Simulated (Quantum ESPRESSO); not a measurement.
# GaN (P6_3mc): zone-centre phonons, part 3 of 3

Aim: the zone-centre modes of GaN (P6_3mc).

Quantum ESPRESSO 7.5; DFT LDA, scalar-relativistic, plane waves, GBRV ultrasoft pseudopotentials.

So far. Step 5 (Linear response at Γ): The acoustic modes at Γ come out as far as 8.8 cm⁻¹ from zero, where they should vanish, a small numerical error; the Born charges miss their sum rule by 0.0084 e, which is good.

The database entry behind the starting cell differs from later determinations by our own check (about 0.3 % short, ideal inner coordinate), so it need not match the best structure at ambient conditions.

## Step 6: Zone-centre analysis (continued)

Static dielectric tensor (ions relaxed, fixed cell):

```
 9.74  0.00  0.00
 0.00  9.74  0.00
 0.00  0.00 10.69
```

The rule moves no optical mode by more than 0.1 cm⁻¹.

## Step 7: The LO-TO splitting (1 0 0)

A longitudinal polar mode sets up a macroscopic field that stiffens it; the term hangs on the direction from which q goes to zero.

The input, dynmat.in:

```
&input
   fildyn = 'g.dyn'
   asr = 'crystal'
   fileig = 'dynmat.eig'
   q(1) = 1.0
   q(2) = 0.0
   q(3) = 0.0
/
```

Command:

```bash
$ dynmat.x -in dynmat.in > dynmat.out
```

Log:

```text
[banner, memory and clock lines left out]
Program DYNMAT v.7.5

     Reading Dynamical Matrix from file g.dyn
     ...Force constants read
     ...epsilon and Z* read
     Acoustic Sum Rule: || Z*(ASR) - Z*(orig)|| =    5.987010E-03
     Acoustic Sum Rule: ||dyn(ASR) - dyn(orig)||=    4.892572E-04

     Polarizability (A^3 units)
     multiply by 0.389649 for Clausius-Mossotti correction
        16.412001   -0.000000    0.000000
         0.000000   16.412001    0.000000
         0.000000    0.000000   16.948551

     IR activities are in (D/A)^2/amu units

# mode   [cm-1]    [THz]      IR
    1     -0.00   -0.0000    0.0000
    2      0.00    0.0000    0.0000
    3      0.00    0.0000    0.0000
    4    138.82    4.1619    0.0000
    5    138.82    4.1619    0.0000
    6    336.01   10.0732    0.0000
    7    538.09   16.1316   29.4531
    8    559.61   16.7767   26.6341
    9    569.14   17.0623    0.0000
   10    569.14   17.0623    0.0000
   11    698.01   20.9258    0.0000
   12    734.74   22.0269   26.6341

[end of the log left out, with the tail of the file of modes that dynmat.x writes under the same name]
```

Wall time 0.45 s (1 thread of Arm Neoverse V1, shared host).

This step gave:

```
highest mode moved by the LO-TO term : 734.7 cm⁻¹
```

Zone-centre frequencies as printed; negative means imaginary. Modes:

```
mode  frequency (cm⁻¹)
   1                 0
   2                 0
   3                 0
   4             138.8
   5             138.8
   6               336
   7             538.1
   8             559.6
   9             569.1
  10             569.1
  11               698
  12             734.7
```

The field moves one mode, from 560 to 735 cm⁻¹; the others stay.

## Step 8: The LO-TO splitting (0 0 1)

The input, dynmat.in:

```
&input
   fildyn = 'g.dyn'
   asr = 'crystal'
   fileig = 'dynmat.eig'
   q(1) = 0.0
   q(2) = 0.0
   q(3) = 1.0
/
```

Command:

```bash
$ dynmat.x -in dynmat.in > dynmat.out
```

Log:

```text
[banner, memory and clock lines left out]
Program DYNMAT v.7.5

     Reading Dynamical Matrix from file g.dyn
     ...Force constants read
     ...epsilon and Z* read
     Acoustic Sum Rule: || Z*(ASR) - Z*(orig)|| =    5.987010E-03
     Acoustic Sum Rule: ||dyn(ASR) - dyn(orig)||=    4.892572E-04

     Polarizability (A^3 units)
     multiply by 0.389649 for Clausius-Mossotti correction
        16.412001   -0.000000    0.000000
         0.000000   16.412001    0.000000
         0.000000    0.000000   16.948551

     IR activities are in (D/A)^2/amu units

# mode   [cm-1]    [THz]      IR
    1     -0.00   -0.0000    0.0000
    2      0.00    0.0000    0.0000
    3      0.00    0.0000    0.0000
    4    138.82    4.1619    0.0000
    5    138.82    4.1619    0.0000
    6    336.01   10.0732    0.0000
    7    559.61   16.7767   26.6341
    8    559.61   16.7767   26.6341
    9    569.14   17.0623    0.0000
   10    569.14   17.0623    0.0000
   11    698.01   20.9258    0.0000
   12    730.51   21.9001   29.4531

[end of the log left out, with the tail of the file of modes that dynmat.x writes under the same name]
```

Run time: 0.45 s. Hardware: 1 thread.

This step gave:

```
highest mode moved by the LO-TO term : 730.5 cm⁻¹
```

Zone-centre frequencies as printed; negative means imaginary. Modes:

```csv
mode,frequency (cm⁻¹)
1,0
2,0
3,0
4,138.8
5,138.8
6,336
7,559.6
8,559.6
9,569.1
10,569.1
11,698
12,730.5
```

The field moves one mode, from 538 to 730 cm⁻¹; the others stay.

## Step 9: Modes along a direction of q (1 1 1)

The input, dynmat.in:

```
&input
   fildyn = 'g.dyn'
   asr = 'crystal'
   fileig = 'dynmat.eig'
   q(1) = 1.0
   q(2) = 1.0
   q(3) = 1.0
/
```

Command:

```bash
$ dynmat.x -in dynmat.in > dynmat.out
```

Log:

```text
[banners, grids, parts of the stress and lines that vanish by symmetry left out]
[banner, memory and clock lines left out]
Program DYNMAT v.7.5

     Reading Dynamical Matrix from file g.dyn
     ...Force constants read
     ...epsilon and Z* read
     Acoustic Sum Rule: || Z*(ASR) - Z*(orig)|| =    5.987010E-03
     Acoustic Sum Rule: ||dyn(ASR) - dyn(orig)||=    4.892572E-04

     Polarizability (A^3 units)
     multiply by 0.389649 for Clausius-Mossotti correction
        16.412001   -0.000000    0.000000
         0.000000   16.412001    0.000000
         0.000000    0.000000   16.948551

     IR activities are in (D/A)^2/amu units

# mode   [cm-1]    [THz]      IR
    1     -0.00   -0.0000    0.0000
    2     -0.00   -0.0000    0.0000
[...]
11    698.01   20.9258    0.0000
   12    733.40   21.9867   27.5126

[end of the log left out, with the tail of the file of modes that dynmat.x writes under the same name]
```

The job ended after 0.45 s (1 thread).

Numbers from this step:

* highest mode moved by the LO-TO term: 733.4 cm⁻¹

Zone-centre frequencies as printed; negative means imaginary. Modes:

```csv
mode,frequency (cm⁻¹)
1,0
2,0
3,0
4,138.8
5,138.8
6,336
7,545.4
8,559.6
9,569.1
10,569.1
11,698
12,733.4
```

The field moves 2 modes; the highest of them now lies at 733 cm⁻¹, where the highest that moved away lay at 560.

## Step 10: Outcome

| Quantity | Value |
| --- | --- |
| volume per atom | 11.1 Å³ |
| gap on the k-mesh | 2.11 eV |
| highest optical zone-centre mode (no LO-TO term) | 698.0 cm⁻¹ |
| lowest optical zone-centre mode | 138.8 cm⁻¹ |
| highest mode moved by the LO-TO term | 734.7 cm⁻¹ |
| mean high-frequency dielectric constant | 5.70 |
| largest Born charge in size (third of the trace) | 2.64 e |
| mean static dielectric constant | 10.1 |
| imaginary optical modes at the zone centre (no q mesh in this session) | none |

What this shows: At the LDA level the optical modes of GaN (P6_3mc) at the zone centre (no LO-TO term) run from 139 to 698 cm⁻¹. Along the directions run, the highest mode that the macroscopic field moves lies at 735 cm⁻¹. Lattice motion raises the mean dielectric constant from 5.699 to 10.05. The Born charge of Ga is 2.638 e against a formal charge of +3, somewhat under it. Of the 9 optical modes, 4 are Raman active alone, 2 are silent and 3 are both infrared and Raman active. These are harmonic frequencies at zero temperature: anharmonic shifts and linewidths and thermal expansion are left out.

[Host names and launcher messages were left out of these logs when they were recorded.]

[Logs are printed without paths, hosts, clocks, repeated set-up lines and the standing remarks that a program may print on its own settings, such as how far it seeks lower states.]

[Hosts, paths, dates, database ids (printed as entryN), source tags and the programs' standing remarks are cut or masked in the printed files.]
